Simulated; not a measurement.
**GaN (F-43m): modes against uniaxial strain along [110]**

Aim: how do the optical modes of GaN (F-43m) shift and split under this strain?

Calculated with an electronic-structure code; DFT PBE, scalar-relativistic, plane waves, PAW; PAW set soft_1.

### 1. Set-up

Symmetry: F-43m, No. 216, cubic system. The conventional cell has a = 4.507 Å, b = 4.507 Å, c = 4.507 Å, α = 90.00°, β = 90.00°, γ = 90.00°. Nearest to N lie 4 Ga at 1.95 Å. Nearest to Ga lie 4 N at 1.95 Å. Farther neighbours and most contacts between anions are not listed.

Coordinates:

```cif
data_structure
_symmetry_space_group_name_H-M 'F-43m'
_symmetry_Int_Tables_number 216
_cell_length_a 4.5070
_cell_length_b 4.5070
_cell_length_c 4.5070
_cell_angle_alpha 90.000
_cell_angle_beta 90.000
_cell_angle_gamma 90.000
_cell_volume 91.55
loop_
_atom_site_label
_atom_site_type_symbol
_atom_site_symmetry_multiplicity
_atom_site_Wyckoff_symbol
_atom_site_fract_x
_atom_site_fract_y
_atom_site_fract_z
_atom_site_occupancy
N1 N 4 d 0.25000 0.25000 0.75000 1
Ga1 Ga 4 a 0.00000 0.00000 0.00000 1
```

### 2. Bringing the structure to rest

Harmonic phonons are second derivatives at a point where the forces vanish, and they are wanted at zero stress, so atoms and cell are relaxed first.

input.yaml reads:

```yaml
crystal:
  lattice:
    - [0.0, 2.2535006075, 2.2535006075]
    - [2.2535006075, 0.0, 2.2535006075]
    - [2.2535006075, 2.2535006075, 0.0]
  atoms:
    - { symbol: "N", position: [0.25, 0.25, 0.25] }
    - { symbol: Ga, position: [0.0, 0.0, 0.0] }
kpoints:
  mp_grid: { grid: [10, 10, 10] }
hamiltonian:
  xc: pbe
  pseudopotentials: { kind: paw, paw: { folder: soft_1 } }
scf:
  occupations: { method: gaussian, width: 0.02 }
output:
  forces: true
  stress: true
  eigenvalues: true
  write_density: true
  write_potential: true
  elf: true
  volumetric_format: npy
relax:
  adjacent_minimum: "off"
  f_tol: 0.005
  max_steps: 80
  cell: { stress_tol: 0.05 }
```

Started as:

```sh
$ dft run input.yaml --threads 4 --pin off --max-ram 10240MiB --backend cpu --events-out ev --progress --plain --runs-dir out
```

Numbers of over 12 decimals in the logs are rounded to 6 here.

The program printed:

```text
Engine: dft, x86_64-unknown-linux-gnu
Pseudopotentials: kind: paw
Pseudopotential: N, paw, valence charge 5, recommended cutoff 420 eV (normal), soft_1/N.paw
Pseudopotential: Ga, paw, valence charge 13, recommended cutoff 420 eV (normal), soft_1/Ga.paw
Functional definition: PBE
  parameter kappa = 0.804
  parameter beta = 0.066725
  exchange = pbe_x(kappa = kappa, mu = beta*pi^2/3)
  correlation = pbe_c(beta = beta)
Crystal: 2 atoms, lattice volume = 22.888 Å³
Basis set: ecut = 420 eV, 459 PW (Γ), exchange–correlation on 48×48×48 points (8 copies of the dense FFT grid, shifted against one another)
Bands: 13, of which v1, the nominal top of the filled ones, is band 9 counted from 1 (8 counted from 0)
Symmetry: 24 space group operations
Space group: F-43m (ITA 216), of the structure as read, at distance tolerance 2.8e-5 Å
k-points: 47 of 1000 (time reversal used)
Non-local potential: N, projectors of the file, l = 0: 2, l = 1: 2, l = 2: 1
Non-local potential: Ga, projectors of the file, l = 0: 2, l = 1: 2, l = 2: 3, l = 3: 1
PAW form: soft (Blöchl's): semilocal exchange-correlation on the pseudo side does not see the compensation charge
PAW one-centre angular grid: N, 110 points (default); XC on 64 Gauss nodes
PAW one-centre angular grid: Ga, 590 points (default); XC on 64 Gauss nodes
Initial density: superposition of atomic densities (chi_scale 0.1, normalization cell, long waves kept (reshape's long-wave potential 0.00 eV rms))
Initial wavefunctions: pseudopotential atomic-orbital guess
Functional: x = pbe(κ = 0.804, μ = 0.219515), c = pbe(β = 0.066725)
SCF iter   1: F=—  HF=-4168.581873 eV  |F-HF|=—  |Δ(HF+E_count)|=         —  Δρ=1.12e-1  dr2=2.52e0  ethr=3.10e-3  ⟨swp⟩=4.7  Hψ=3128  notcnv=0
preconditioner: auto → none  [insulator: Δε(μ)=2.563 eV  Ē_g=19.105 eV  σ=0.020 eV  W_gap=1.00  n_scr=8 (ndim 8)  ℏωp=32.9 eV  f_vac=0.000  D(μ)=0.00/eV (n_scr^D=0)  ε∞_Penn≈4.0]
SCF iter   2: F=—  HF=-4167.982817 eV  |F-HF|=—  |Δ(HF+E_count)|=   5.99e-1  Δρ=4.32e-2  dr2=3.63e-1  ethr=3.10e-3  ⟨swp⟩=2.7  Hψ=1515  notcnv=0
SCF iter   3: F=—  HF=-4167.910080 eV  |F-HF|=—  |Δ(HF+E_count)|=   7.27e-2  Δρ=1.18e-2  dr2=1.32e-2  ethr=2.01e-3  ⟨swp⟩=2.6  Hψ=1083  notcnv=0
SCF iter   4: F=—  HF=-4167.903155 eV  |F-HF|=—  |Δ(HF+E_count)|=   6.93e-3  Δρ=2.12e-3  dr2=5.16e-4  ethr=7.31e-5  ⟨swp⟩=2.0  Hψ=1297  notcnv=0
SCF iter   5: F=—  HF=-4167.902996 eV  |F-HF|=—  |Δ(HF+E_count)|=   1.59e-4  Δρ=3.58e-4  dr2=1.27e-5  ethr=2.86e-6  ⟨swp⟩=2.0  Hψ=1216  notcnv=0
SCF iter   6: F=—  HF=-4167.903009 eV  |F-HF|=—  |Δ(HF+E_count)|=   1.30e-5  Δρ=2.39e-5  dr2=7.54e-8  ethr=5.56e-10  ⟨swp⟩=7.0  Hψ=4544  notcnv=0
SCF iter   7: F=-4167.903009 eV  HF=-4167.903009 eV  |F-HF|=3.58e-10  |Δ(HF+E_count)|=   1.09e-7  Δρ=1.79e-6  dr2=5.91e-10  ethr=4.19e-10  ⟨swp⟩=4.9  Hψ=3267  notcnv=0
SCF 1 converged in 7 iterations: F = -4167.903009 eV  dr2 = 5.91e-10
  greatest PAW one-centre occupation: 0.995 electrons in one spin orbital (limit 2), on the Ga atom at site 1 (counted from 0), in its partial waves of l = 2
relax step   1: F+E_penalty+E_count = -4167.90300878 eV  Δ(F+E_penalty+E_count) = +0.000e0 eV  max|allowed force component| = 1.388e-17 eV/Å  Δτ_max = 0.0000 Å  P = +5.058 GPa  Ω = 22.888 Å³  (7 SCF iters, dr2 threshold 1.00e-7 eV, accepted)
Crystal: 2 atoms, lattice volume = 23.255 Å³
Initial density: handed on by an earlier stage of this run
Initial wavefunctions: those handed on with the density
iter 1 solved again at ethr=1.32e-5 eV; its pass at ethr=3.10e-3 eV (dr2=2.37e-3 eV) is discarded
SCF iter   1: F=—  HF=-4167.911023 eV  |F-HF|=—  |Δ(HF+E_count)|=         —  Δρ=3.10e-3  dr2=2.41e-3  ethr=1.32e-5  ⟨swp⟩=2.0  Hψ=3794  notcnv=0
preconditioner: auto → none  [insulator: Δε(μ)=1.594 eV  Ē_g=18.625 eV  σ=0.020 eV  W_gap=1.00  n_scr=8 (ndim 8)  ℏωp=32.7 eV  f_vac=0.003  D(μ)=0.00/eV (n_scr^D=0)  ε∞_Penn≈4.1]
SCF iter   2: F=—  HF=-4167.910482 eV  |F-HF|=—  |Δ(HF+E_count)|=   5.42e-4  Δρ=1.08e-3  dr2=3.42e-4  ethr=1.32e-5  ⟨swp⟩=2.7  Hψ=1032  notcnv=0
SCF iter   3: F=—  HF=-4167.910423 eV  |F-HF|=—  |Δ(HF+E_count)|=   5.88e-5  Δρ=3.10e-4  dr2=1.11e-5  ethr=1.90e-6  ⟨swp⟩=2.8  Hψ=1000  notcnv=0
SCF iter   4: F=—  HF=-4167.910418 eV  |F-HF|=—  |Δ(HF+E_count)|=   4.80e-6  Δρ=9.48e-5  dr2=9.53e-7  ethr=6.17e-8  ⟨swp⟩=2.1  Hψ=945  notcnv=0
iter 5 did not close the SCF: its close was put off for the readings that it lacked (scf_convergence_deferred on its scf_iter line)
SCF iter   5: F=-4167.910419 eV  HF=-4167.910419 eV  |F-HF|=4.25e-9  |Δ(HF+E_count)|=   7.42e-7  Δρ=7.39e-6  dr2=8.25e-9  ethr=5.29e-9  ⟨swp⟩=2.3  Hψ=853  notcnv=0
SCF iter   6: F=-4167.910419 eV  HF=-4167.910419 eV  |F-HF|=2.40e-10  |Δ(HF+E_count)|=   1.01e-8  Δρ=1.09e-6  dr2=1.45e-10  ethr=4.58e-11  ⟨swp⟩=4.3  Hψ=3129  notcnv=0
SCF 2 converged in 6 iterations: F = -4167.910419 eV  dr2 = 1.45e-10
relax step   2: F+E_penalty+E_count = -4167.91041905 eV  Δ(F+E_penalty+E_count) = -7.410e-3 eV  max|allowed force component| = 4.106e-17 eV/Å  Δτ_max = 0.0000 Å  P = +2.031 GPa  Ω = 23.255 Å³  energy of the carried Pulay correction = -6.753e-4 eV  (6 SCF iters, dr2 threshold 2.00e-7 eV, accepted)
Crystal: 2 atoms, lattice volume = 23.509 Å³
iter 1 solved again at ethr=5.92e-6 eV; its pass at ethr=3.10e-3 eV (dr2=1.07e-3 eV) is discarded
SCF iter   1: F=—  HF=-4167.911890 eV  |F-HF|=—  |Δ(HF+E_count)|=         —  Δρ=2.07e-3  dr2=1.09e-3  ethr=5.92e-6  ⟨swp⟩=2.0  Hψ=3778  notcnv=0
preconditioner: auto → none  [insulator: Δε(μ)=1.532 eV  Ē_g=18.547 eV  σ=0.020 eV  W_gap=1.00  n_scr=8 (ndim 8)  ℏωp=32.5 eV  f_vac=0.003  D(μ)=0.00/eV (n_scr^D=0)  ε∞_Penn≈4.1]
SCF iter   2: F=—  HF=-4167.911646 eV  |F-HF|=—  |Δ(HF+E_count)|=   2.45e-4  Δρ=7.26e-4  dr2=1.56e-4  ethr=5.92e-6  ⟨swp⟩=2.0  Hψ=897  notcnv=0
SCF iter   3: F=—  HF=-4167.911622 eV  |F-HF|=—  |Δ(HF+E_count)|=   2.38e-5  Δρ=2.05e-4  dr2=4.91e-6  ethr=8.67e-7  ⟨swp⟩=2.9  Hψ=1002  notcnv=0
SCF iter   4: F=—  HF=-4167.911619 eV  |F-HF|=—  |Δ(HF+E_count)|=   3.17e-6  Δρ=6.32e-5  dr2=4.30e-7  ethr=2.73e-8  ⟨swp⟩=2.1  Hψ=957  notcnv=0
iter 5 did not close the SCF: its close was put off for the readings that it lacked (scf_convergence_deferred on its scf_iter line)
SCF iter   5: F=-4167.911619 eV  HF=-4167.911619 eV  |F-HF|=3.09e-9  |Δ(HF+E_count)|=   3.62e-7  Δρ=4.94e-6  dr2=3.97e-9  ethr=2.39e-9  ⟨swp⟩=2.6  Hψ=983  notcnv=0
SCF iter   6: F=-4167.911619 eV  HF=-4167.911619 eV  |F-HF|=1.44e-10  |Δ(HF+E_count)|=   5.04e-9  Δρ=7.38e-7  dr2=7.13e-11  ethr=2.21e-11  ⟨swp⟩=4.3  Hψ=3117  notcnv=0
SCF 3 converged in 6 iterations: F = -4167.911619 eV  dr2 = 7.13e-11
relax step   3: F+E_penalty+E_count = -4167.91161899 eV  Δ(F+E_penalty+E_count) = -1.200e-3 eV  max|allowed force component| = 3.238e-17 eV/Å  Δτ_max = 0.0000 Å  P = +0.086 GPa  Ω = 23.509 Å³  energy of the carried Pulay correction = -1.134e-3 eV  (6 SCF iters, dr2 threshold 2.00e-7 eV, accepted)
[...]
relax step   4: F+E_penalty+E_count = -4167.91160174 eV  Δ(F+E_penalty+E_count) = +1.725e-5 eV  max|allowed force component| = 4.106e-17 eV/Å  Δτ_max = 0.0000 Å  P = +0.002 GPa  Ω = 23.520 Å³  energy of the carried Pulay correction = -1.155e-3 eV  (6 SCF iters, accepted)
[...]
relax step   5: F+E_penalty+E_count = -4167.91294787 eV  Δ(F+E_penalty+E_count) = -1.346e-3 eV  max|allowed force component| = 3.759e-17 eV/Å  Δτ_max = 0.0000 Å  P = +0.081 GPa  Ω = 23.520 Å³  stress off target by 8.12e-2 GPa  SCF on the basis re-selected at this cell (its energy is not comparable with the rows above)  (6 SCF iters)
[...]
relax step   6: F+E_penalty+E_count = -4167.91293119 eV  Δ(F+E_penalty+E_count) = +1.668e-5 eV  max|allowed force component| = 2.082e-17 eV/Å  Δτ_max = 0.0000 Å  P = +0.001 GPa  Ω = 23.531 Å³  energy of the carried Pulay correction = -1.948e-5 eV  (6 SCF iters, accepted)
iter 1 solved again at ethr=2.72e-8 eV; its pass at ethr=3.10e-3 eV (dr2=4.89e-6 eV) is discarded
SCF iter   1: F=—  HF=-4167.912931 eV  |F-HF|=—  |Δ(HF+E_count)|=         —  Δρ=2.07e-7  dr2=2.50e-12  ethr=2.72e-8  ⟨swp⟩=3.1  Hψ=4992  notcnv=0
eigensolver tolerance schedule: the retry pair's looser diagonalisation over-reported the residual by 1955206.36 of it (diagonalisation noise at an unbounded share of the residual, at the tolerance the schedule requests for it); recorded, not acted on — ethr = c·dr2/N_el stays at c = 1.0e-1
SCF iter   2: F=—  HF=-4167.912931 eV  |F-HF|=—  |Δ(HF+E_count)|=   2.79e-7  Δρ=1.07e-7  dr2=8.50e-13  ethr=1.00e-12  ⟨swp⟩=2.3  Hψ=1088  notcnv=0
iter 3 did not close the SCF: its close was put off for the readings that it lacked (scf_convergence_deferred on its scf_iter line)
SCF iter   3: F=-4167.912931 eV  HF=-4167.912931 eV  |F-HF|=1.82e-12  |Δ(HF+E_count)|=  1.82e-12  Δρ=7.19e-8  dr2=3.54e-13  ethr=1.00e-12  ⟨swp⟩=1.0  Hψ=611  notcnv=0
iter 4 did not close the SCF: its close was put off for the readings that it lacked (scf_convergence_deferred on its scf_iter line)
SCF iter   4: F=-4167.912931 eV  HF=-4167.912931 eV  |F-HF|=9.09e-13  |Δ(HF+E_count)|=  9.09e-13  Δρ=2.91e-8  dr2=6.30e-14  ethr=1.00e-12  ⟨swp⟩=1.0  Hψ=611  notcnv=0
iter 5 did not close the SCF: its close was put off for the readings that it lacked (scf_convergence_deferred on its scf_iter line)
SCF iter   5: F=-4167.912931 eV  HF=-4167.912931 eV  |F-HF|=0.00e0  |Δ(HF+E_count)|=  9.09e-13  Δρ=1.48e-9  dr2=5.75e-16  ethr=1.00e-12  ⟨swp⟩=1.0  Hψ=611  notcnv=0
iter 6 did not close the SCF: its close was put off for the readings that it lacked (scf_convergence_deferred on its scf_iter line)
SCF iter   6: F=-4167.912931 eV  HF=-4167.912931 eV  |F-HF|=9.09e-13  |Δ(HF+E_count)|=  9.09e-13  Δρ=5.96e-10  dr2=2.48e-17  ethr=1.00e-12  ⟨swp⟩=1.0  Hψ=611  notcnv=0
SCF iter   7: F=-4167.912931 eV  HF=-4167.912931 eV  |F-HF|=9.09e-13  |Δ(HF+E_count)|=  9.09e-13  Δρ=8.39e-10  dr2=4.74e-17  ethr=1.00e-12  ⟨swp⟩=2.0  Hψ=1581  notcnv=0
SCF 7 converged in 7 iterations: F = -4167.912931 eV  dr2 = 4.74e-17
relax step   7: F+E_penalty+E_count = -4167.91293119 eV  Δ(F+E_penalty+E_count) = +0.000e0 eV  max|allowed force component| = 3.701e-17 eV/Å  Δτ_max = 0.0000 Å  P = +0.002 GPa  Ω = 23.531 Å³  stress off target by 1.65e-3 GPa  SCF on the basis re-selected at this cell (its energy is not comparable with the rows above)  (7 SCF iters)
basis re-selected at this cell: Δ(F+E_penalty+E_count) = +0.000e0 eV, ΔP = +0.001 GPa vs the last step (what re-selecting the basis moved, of the pressure what is left beyond the Pulay correction that the steps carried, after the strain that the cell walked since its last selection, with what the two solves' SCF thresholds leave and, on support functions, any second-order correction that the steps lacked; it is no me [...]
SCF converged after 7 iterations
Free energy (F): -4167.912931 eV
Harris-Foulkes:  -4167.912931 eV  (|F-HF|=9.09e-13)
Internal energy: -4167.912931 eV  (E = F + TS)
E sigma→0 (E₀):  -4167.912931 eV
Fermi energy:    9.994622 eV
--- Per-component energies (eV) ---
  E_band       = -12.469368
  E_kinetic    = 239.705570
  E_local      = -1436.117819  (includes V_loc(G=0)·N_el)
  E_nonlocal   = -54.832816
  E_hartree    = 902.513708
  E_xc         = -121.961588
  E_vxc        = -130.459244  (∫ρ·V_xc dr)
  E_paw        = -2124.382431  (= ΣΔE_a)
  E_vpaw       = -435.793220  (= ΣTr[D̂ρ^β])
  E_aug_tail   = 0.000745  (compensation charges beyond the density's cutoff)
  E_ewald      = -1572.838300
  E_smearing   = -0.000000  (= −TS)
  E_closure    = -0.000000  (closes the sum)
  Σ components = -4167.912931   (vs F -4167.912931, Δ=0.00e0)
--- Forces (eV/Å), atoms counted from 1 ---
  atom   1  N     -0.00000000    -0.00000000     0.00000000
  atom   2  Ga    -0.00000000    -0.00000000     0.00000000
  max |Σ_I F_I| component: 1.67e-16 eV/Å
--- Stress (GPa, compression-positive) ---
        0.001647      -0.000000      -0.000000
       -0.000000       0.001647       0.000000
       -0.000000       0.000000       0.001647
  P = ⅓ Tr σ = 0.0016 GPa (0.016 kbar)
--- Band table (eV; the first three rows and the last of 47) ---
  k-point 0: bands = [... 5 lower, -3.9484, 9.2238, 9.2238, 9.2238, 10.7651, 19.3677, 19.3677, 19.3677]
  k-point 1: bands = [... 5 lower, -3.9496, 8.1122, 9.1210, 9.1210, 11.6460, 18.8681, 19.5254, 19.5254]
  k-point 2: bands = [... 5 lower, -3.9483, 6.3396, 8.8681, 8.8681, 12.7184, 18.0927, 19.7819, 19.7819]
  k-point 46: bands = [... 5 lower, -2.0163, 3.5807, 5.7546, 5.7974, 15.0002, 17.1622, 19.7248, 20.2871]
--- Relaxed structure (5 steps of the walk, 5 accepted, 2 SCFs on fresh bases) ---
  F+E_penalty+E_count = -4167.91293119 eV   max|allowed force component| = 3.701e-17 eV/Å   (the final SCF, on the basis selected at the relaxed cell)
  cell:  # Å, volume = 23.5309 Å³
    - [0, 2.274414, 2.274414]
    - [2.274414, 0, 2.274414]
    - [2.274414, 2.274414, 0]
  atoms:
    - { symbol: N, position: [0.25, 0.25, 0.25] }
    - { symbol: Ga, position: [0, 0, 0] }
```

Wall time 3.8 s (4 threads of Intel Xeon Platinum 8375C at 2.90GHz (Ice Lake), shared host); peak memory 0.39 GiB; 13 s of CPU time.

The steps of the relaxation:

```csv
step,energy less that of the first step (eV),largest force component (eV/Å),pressure (GPa),volume (Å³)
1,0.0000,0.0000,5.06,22.89
2,-0.0074,0.0000,2.03,23.26
3,-0.0086,0.0000,0.09,23.51
4,-0.0086,0.0000,0.00,23.52
5*,-0.0099,0.0000,0.08,23.52
6,-0.0099,0.0000,0.00,23.53
7*,-0.0099,0.0000,0.00,23.53
```

Relaxation steps marked * repeat the geometry before them on a plane-wave basis chosen anew for their cell, so energy and pressure can jump there.

Forces are held to the 24 operations that the run works with; a distortion that breaks them can't arise in this run.

```csv
"conventional cell, symmetrised",before,after,change
a (Å),4.507,4.549,+0.9 %
b (Å),4.507,4.549,+0.9 %
c (Å),4.507,4.549,+0.9 %
volume (Å³/atom),11.44,11.77,+2.8 %
```

Final coordinates:

```xyz
2
Lattice="0.0000 2.2744 2.2744 2.2744 0.0000 2.2744 2.2744 2.2744 0.0000" Properties=species:S:1:pos:R:3 pbc="T T T"
N     1.1372    1.1372    1.1372
Ga    0.0000    0.0000    0.0000
```

This step gave:

* pressure: 0.001647 GPa
* gap on the k-mesh: 1.541 eV
* volume per atom: 11.77 Å³

ELF in the ac plane of a cell with a along [110], b along [-110] and c along [001] of the cube at fractional y = 0.500, with atoms of N and Ga within 0.2 Å of it. It is the smooth field of the valence electrons, not physical close to the nuclei.

Ten even steps from '_' (0.02) to '@' (0.79), each cell a mean:
```
::..__________..::::..__________..::
____________________________________
______........__________........____
____..::::::::..______..::::::::..__
....::..__..::........::..__..::....
==--::______..::--==--::______..::--
%%##--..____::++%%%%##--..____::++%%
%%@@**::....==@@@@%%@@**::....==@@@@
--%%@@==::::**@@++--%%@@==::::**@@++
++%%%%==..::**@@##++%%%%==..::**@@##
@@%%**::____==##@@@@%%**::____==##@@
##++::______..==**##++::______..==**
```
Columns run along a (6.4 Å), rows up along c (4.5 Å), edges of the conventional cell, whose origin can differ from the input's. Atoms in or near the plane, at fractional coordinates: N at (0.50, 0.25), N at (0.00, 0.25), Ga at (0.75, 0.50), Ga at (0.25, 0.50).

Valence density in the ac plane of a cell with a along [110], b along [-110] and c along [001] of the cube at fractional y = 0.500, with atoms of N and Ga within 0.2 Å of it. It is the smooth field of the valence electrons, not physical close to the nuclei.

Ten steps, logarithmic in the rise over the least value, from '_' (0 e/Å³) to '@' (33 e/Å³), each cell a mean:
```
____________________________________
____________________________________
____________________________________
______........__________........____
____..==**++::________..==**++::____
__..::##@@%%==..____..::##@@%%==..__
::::::**%%##--::::::::::**%%##--::::
==--::::==--::--====--::::==--::--==
++==::......::--++++==::......::--++
++==::______..--==++==::______..--==
--::..________..----::..________..--
....____________......____________..
```
Columns run along a (6.4 Å), rows up along c (4.5 Å), edges of the conventional cell, whose origin can differ from the input's. Atoms in or near the plane, at fractional coordinates: N at (0.50, 0.25), N at (0.00, 0.25), Ga at (0.75, 0.50), Ga at (0.25, 0.50).

Electrostatic potential energy in the ac plane of a cell with a along [110], b along [-110] and c along [001] of the cube at fractional y = 0.500, with atoms of N and Ga within 0.2 Å of it. With pseudopotentials it is smooth inside the atoms' cores, unlike the true potential.

Ten even steps from '_' (-36 eV) to '@' (41 eV), each cell a mean:
```
************************************
************************************
******++++++************++++++******
****++======++++******++======++++**
**++==**%%##++++****++==**%%##++++**
**++++%%@@@@**++++**++++%%@@@@**++++
++++==##@@@@++++++++++==##@@@@++++++
..--==++**++====::..--==++**++====::
__..++++++++++--____..++++++++++--__
__::++********==____::++********==__
--++**********++==--++**********++==
************************************
```
Columns run along a (6.4 Å; values clipped at the 3rd and 97th percentile), rows up along c (4.5 Å), edges of the conventional cell, whose origin can differ from the input's. Atoms in or near the plane, at fractional coordinates: N at (0.50, 0.25), N at (0.00, 0.25), Ga at (0.75, 0.50), Ga at (0.25, 0.50).

In this step the volume went from 11.44 to 11.77 Å³/atom.

### 3. Tight relaxation

A first tight relaxation and response on 12×12×12 k points, not shown, drew a warning on the mesh, so the tight relaxation is repeated on 16×16×16 points.

input.yaml reads:

```yaml
crystal:
  lattice:
    - [0.0, 2.2744141174, 2.2744141174]
    - [2.2744141174, 0.0, 2.2744141174]
    - [2.2744141174, 2.2744141174, 0.0]
  atoms:
    - { symbol: "N", position: [0.25, 0.25, 0.25] }
    - { symbol: Ga, position: [0.0, 0.0, 0.0] }
kpoints:
  mp_grid: { grid: [16, 16, 16] }
hamiltonian:
  xc: pbe
  pseudopotentials: { kind: paw, paw: { folder: soft_1 } }
scf:
  occupations: { method: fixed }
output:
  forces: true
  stress: true
  eigenvalues: true
relax:
  adjacent_minimum: "off"
  f_tol: 0.001
  max_steps: 60
  cell: { stress_tol: 0.01 }
```

The program printed:

```text
[...]
Crystal: 2 atoms, lattice volume = 23.531 Å³
Basis set: ecut = 420 eV, 459 PW (Γ), exchange–correlation on 48×48×48 points (8 copies of the dense FFT grid, shifted against one another)
Bands: 13, of which v1, the nominal top of the filled ones, is band 9 counted from 1 (8 counted from 0)
Symmetry: 24 space group operations
[...]
k-points: 145 of 4096 (time reversal used)
[...]
k-point 144: bands = [... 5 lower, -1.9924, 3.6336, 5.6539, 5.7229, 15.3887, 17.3337, 19.2756, 20.2192]
--- Relaxed structure (1 steps of the walk, 1 accepted, 1 SCFs on fresh bases) ---
[...]
cell:  # Å, volume = 23.5309 Å³
    - [0.0, 2.2744141174, 2.2744141174]
    - [2.2744141174, 0.0, 2.2744141174]
    - [2.2744141174, 2.2744141174, 0.0]
  atoms:
    - { symbol: N, position: [0.25, 0.25, 0.25] }
    - { symbol: Ga, position: [0.0, 0.0, 0.0] }
[key lines of the parts left out:]
SCF converged after 6 iterations
Free energy (F): -4167.913027 eV
Fermi energy:    9.223664 eV
P = ⅓ Tr σ = 0.0061 GPa (0.061 kbar)
```

Run time: 2.3 s. Hardware: 4 threads; peak memory 0.44 GiB; 7.8 s of CPU time.

Little changed from the start: no atom moved by 0.005 Å and no cell edge by 0.1 %.

Numbers from this step:

```
pressure : 0.006136 GPa
```

The forces vanish by symmetry and the pressure is 0.006 GPa, within the tolerances set. The cell now holds 11.77 Å³/atom.

[end of part 1 of 3]

[Logs are printed without paths, hosts, clocks, repeated set-up lines and the standing remarks that a program may print on its own settings, such as how far it seeks lower states.]

[Hosts, paths, dates, database ids (printed as entryN), source tags and the programs' standing remarks are cut or masked in the printed files.]
